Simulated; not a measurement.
## Mg (P6_3/mmc, 2 atoms in the cell): vibrational entropy S against temperature, fitted and tested on a withheld row

System: Mg (P6_3/mmc, 2 atoms in the cell), 2 Mg in the cell. Cell as run: a = 3.191, b = 3.191, c = 5.101 Å, angles 90.0, 90.0, 120.0°, 2 atoms. From the study “Mg (P6_3/mmc, 2 atoms in the cell): from the cell to its phonons”.

Method: DFT PBEsol, scalar-relativistic, plane waves, PAW; PAW set soft_1. Settings shared by all rows: cutoff 420 eV, 15×15×8 k-mesh, 3×3×2 q-mesh, Methfessel-Paxton occupations, smearing width 0.2 eV, PAW set soft 1. These are harmonic frequencies at zero temperature: anharmonic shifts, linewidths and thermal expansion are left out.

Harmonic thermodynamic functions per atom, from the density of states. Interpolated from a 3×3×2 q mesh.

Results; the value marked ? is withheld:

| temperature (K) | vibrational entropy S (J/mol-atom/K) |
| --- | --- |
| 0 | 0.00 |
| 50 | 1.95 |
| 100 | 9.11 |
| 200 | 22.30 |
| 300 | 31.52 |
| 400 | 38.38 |
| 500 | 43.79 |
| 600 | ? |
| 700 | 52.05 |
| 800 | 55.35 |
| 900 | 58.26 |
| 1000 | 60.88 |

Q: What vibrational entropy S should the row at temperature = 600 K hold? Fit a suitable law to the other rows.

**Law.** At high temperature the harmonic entropy is S = 3R [ln(T/θ₀) + 1] + b/T², with kθ₀ the geometric mean of ħω, so S − 3R ln T is a straight line in 1/T² (3R = 24.943 J/(mol K), T in K). Only rows from 300 K up are used. In symbols, S − 3R ln T = c0 + c1 (10⁴/T²), with vibrational entropy S in J/mol-atom/K.

**Fit.** Least squares on 7 rows: the means are 0.0388556 for 10⁴/T² and -111.232 for S − 3R ln T; the sums about the means are Sxx = 0.00819644 and Sxy = 0.0548498. So c1 = Sxy/Sxx = 6.6919 and c0 = -111.232 − c1 × 0.0388556 = -111.492.

| temperature (K) | 10⁴/T² | S − 3R ln T | computed | fit | computed − fit |
| --- | --- | --- | --- | --- | --- |
| 300 | 0.11111 | -110.7517 | 31.52 | 31.523 | -0.003 |
| 400 | 0.0625 | -111.0675 | 38.38 | 38.374 | 0.006 |
| 500 | 0.04 | -111.2235 | 43.79 | 43.789 | 0.001 |
| 700 | 0.020408 | -111.3562 | 52.05 | 52.051 | -0.001 |
| 800 | 0.015625 | -111.3869 | 55.35 | 55.350 | 0.000 |
| 900 | 0.012346 | -111.4149 | 58.26 | 58.265 | -0.005 |
| 1000 | 0.01 | -111.4229 | 60.88 | 60.878 | 0.002 |

The intercept is 3R (1 − ln θ₀), so θ₀ = exp(1 − c0/3R) = 237 K, or 165 cm⁻¹.

**Prediction.** At temperature = 600 K, 10⁴/T² = 0.027778, the fit gives S − 3R ln T = -111.3061, so the law predicts 48.255 J/mol-atom/K. The computed value is 48.26 J/mol-atom/K, within one unit of its last digit of the prediction. The row lies between fitted rows, so this is an interpolation.

Cost of the run (DFPT phonons, PBEsol, Mg, 2 atoms, k-mesh 15×15×8, cutoff 420 eV, q-mesh 3×3×2): 74 s of wall time on 4 threads of Arm Neoverse V1, shared host.

[Hosts, paths, dates, database ids (printed as entryN), source tags and the programs' standing remarks are cut or masked in the printed files.]
